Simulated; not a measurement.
Entries from a set of simulations; values are calculated unless marked as measured. Some values are withheld and marked by numbers in brackets.

## Electron–phonon scattering in HfB2 (P6/mmm)

Symmetry: P6/mmm, No. 191, hexagonal system. The conventional cell has a = 3.144 Å, b = 3.144 Å, c = 3.490 Å, α = 90.00°, β = 90.00°, γ = 120.00°. Nearest to Hf lie 12 B at 2.52 Å. B has 3 B at 1.82 Å and 6 Hf at 2.52 Å nearest. Farther neighbours are not listed.

| Quantity | Value |
| --- | --- |
| method | DFT PBE, scalar-relativistic, plane waves, PAW |
| program | unnamed code |
| settings of one run | cutoff 420 eV, 9×9×6 k-mesh, Methfessel-Paxton occupations, smearing width 0.2 eV, 12×12×12 scattering mesh, 3×3×2 q-mesh |
| cost | 8 runs, 23 min in all on 4 threads of Arm Neoverse V1, shared host (the runs of this entry) |
| notes | The program’s warnings: phonon interpolation lacks quadrupole term. The resistivity is not converged: the component that moves most changes by 17 % between the two finest meshes at 300 K. No spin–orbit coupling, which matters for Hf. In the run quoted no mode is imaginary at the wavevectors of the 3×3×2 mesh; wavevectors off that mesh are interpolated. Only scattering by harmonic phonons counts; impurities, grain boundaries and thermal expansion are left out. |
| run | PBE, q 3×3×2, k 9×9×6, scattering 12×12×12 |
| coupling constant λ | 0.123 |
| log mean phonon energy ħω_log | 38.2 meV |
| states at the Fermi level | 0.128 states/eV/spin/cell |
| resistivity at 300 K | [1] |
| Drude plasma energy | 4.49, 4.49, 4.51 eV (xx, yy, zz) |
| resistivity times mean free path | 23.5, 23.5, 23.2 × 10⁻¹⁶ Ω m² (xx, yy, zz) |
| Hall coefficient at 300 K | -211, -211, -120 (field along x, y, z) × 10⁻¹¹ m³/C |
| change between its two finest scattering meshes | λ 7 %, resistivity at 300 K 17 % |
| time of that run | 1.7 min |

Fill in the bracketed values.

[1] resistivity at 300 K (HfB2 (P6/mmm)): 5.23, 5.23, 5.76 μΩ cm (xx, yy, zz). The high-temperature form ρ = 2π k_B T λ_tr/(ħ ε₀ ω_p²) gives 7.47 μΩ cm along x at 300 K, against 5.23 from the Boltzmann equation.

[Hosts, paths, dates, database ids (printed as entryN), source tags and the programs' standing remarks are cut or masked in the printed files.]
